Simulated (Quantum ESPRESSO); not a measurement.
Consider Sr2YTaO6 (I4/m).

```xyz
10
Lattice="-2.8947 2.8947 4.1986 2.8947 -2.8947 4.1986 2.8947 2.8947 -4.1986" Properties=species:S:1:pos:R:3 pbc="T T T"
Ta    0.0000    0.0000    4.1986
Y     0.0000    0.0000    0.0000
Sr    2.8947    0.0000    2.0993
Sr    0.0000    2.8947    2.0993
O     1.7148    1.0039    4.1986
O     1.1799    1.8908    0.0000
O    -1.0039    1.7148    4.1986
O     3.8986    1.1799    0.0000
O     0.0000    0.0000    2.2104
O     0.0000    0.0000    6.1868
```

Absorber: atom 2, with 2 O at 2.21 Å and 4 O at 2.23 Å (octahedral, site symmetry 4/m). Method: Quantum ESPRESSO XSpectra, PBEsol, full core hole (charged cell), 10-atom cell with 5.8 Å between holes, 4×4×4 k points, dipole transitions, Lorentzian half width 0.75 eV up to 4 eV, rising linearly to 1.75 eV at 25 eV (not a setting of the program: the run's 0.4 eV curve was folded afterwards with a further Lorentzian), without spin-orbit coupling.

Q: What does the Y L₃ edge look like?

Main maxima up to 30 eV above the zero (height): 2.4 eV (2.60), 7.9 eV (2.31) and 20.3 eV (0.65). At an L edge the dipole rule selects empty d (and weakly s) states on the absorber, and the strong line at the onset measures the empty part of its d band. 

The Y L₃ spectrum (energy from the lowest empty level; intensity scaled to a mean of 1 over the first 20 eV; folded afterwards to Lorentzian half width 0.75 eV up to 4 eV, rising linearly to 1.75 eV at 25 eV; the points at xe0, where the cut of filled states can leave a spike, are interpolated; polarised curves are means over the symmetry-equivalent atoms):

```tsv
E (eV)	isotropic	ε ⊥ c	ε ∥ c
-2.0	0.15	0.15	0.16
-1.4	0.20	0.20	0.21
-0.8	0.29	0.29	0.30
-0.2	0.46	0.45	0.48
0.4	0.73	0.72	0.76
1.0	1.01	1.01	1.00
1.6	1.47	1.51	1.41
2.2	2.41	2.47	2.29
2.8	2.36	2.30	2.48
3.4	1.61	1.55	1.74
4.0	1.28	1.27	1.29
4.6	1.06	1.08	1.02
5.2	0.93	0.95	0.90
5.8	0.95	0.96	0.95
6.4	1.15	1.13	1.17
7.0	1.57	1.55	1.60
7.6	2.16	2.17	2.15
8.2	2.25	2.29	2.17
8.8	1.75	1.77	1.70
9.4	1.20	1.21	1.20
10.0	0.85	0.85	0.85
10.6	0.66	0.66	0.65
11.2	0.56	0.56	0.55
11.8	0.50	0.50	0.50
12.4	0.47	0.47	0.47
13.0	0.45	0.44	0.46
13.6	0.44	0.43	0.45
14.2	0.43	0.43	0.45
14.8	0.44	0.44	0.45
15.4	0.46	0.46	0.46
16.0	0.49	0.49	0.49
16.6	0.52	0.51	0.52
17.2	0.55	0.54	0.56
17.8	0.58	0.58	0.60
18.4	0.61	0.61	0.62
19.0	0.63	0.63	0.63
19.6	0.64	0.64	0.64
20.2	0.65	0.66	0.64
20.8	0.64	0.65	0.63
21.4	0.62	0.63	0.60
22.0	0.60	0.61	0.57
22.6	0.58	0.59	0.55
23.2	0.57	0.58	0.55
23.8	0.57	0.58	0.55
24.4	0.59	0.59	0.57
25.0	0.60	0.61	0.60
25.6	0.62	0.62	0.62
26.2	0.63	0.63	0.64
26.8	0.65	0.64	0.67
27.4	0.67	0.65	0.70
28.0	0.68	0.66	0.73
28.6	0.69	0.67	0.74
29.2	0.71	0.68	0.76
29.8	0.73	0.71	0.78
30.4	0.75	0.74	0.79
31.0	0.77	0.76	0.80
31.6	0.78	0.78	0.80
```

Only the L₃ part is meant: spin–orbit coupling of the core level isn't computed and the L₂ copy isn't added. The holes are only 5.8 Å apart, so the shape is probably not converged with cell size; no larger cell was run here. The structure is a computed Materials Project entry and may be a hypothetical form.

Measured cost of the runs behind these results (PBEsol, Sr2YTaO6, 10 atoms, cutoff 47 Ry), all on 4 MPI ranks of AMD EPYC 7R43 (Zen 3), shared host:

| program | run | k-mesh | core hole | wall time |
| --- | --- | --- | --- | --- |
| Quantum ESPRESSO's pw.x | SCF | 7×7×7 | – | 2.6 min |
| Quantum ESPRESSO's pw.x | SCF | 4×4×4 | FCH | 95 s |
| Quantum ESPRESSO's xspectra.x | absorption spectrum | 4×4×4 | FCH | 5.5 min |

Each time is that of one step. Some steps read the files of earlier runs, which need not all be listed here.

[Banner, clock and machine lines of the logs are left out without a mark of their own.]

[Logs are printed without paths, hosts, clocks, repeated set-up lines and the standing remarks that a program may print on its own settings, such as how far it seeks lower states.]

[Hosts, paths, dates, database ids (printed as entryN), source tags and the programs' standing remarks are cut or masked in the printed files.]

[Lists of maxima count a maximum above −3 eV only where it reaches 4 % of the highest in the window and stands out from its surroundings by 2 % of it (1.5 % where it reaches 55 %); shoulders and weaker maxima are passed over, and of the rest the first, up to two pre-edge ones and the few strongest are named.]

[This study's Quantum ESPRESSO runs used version 7.5.]
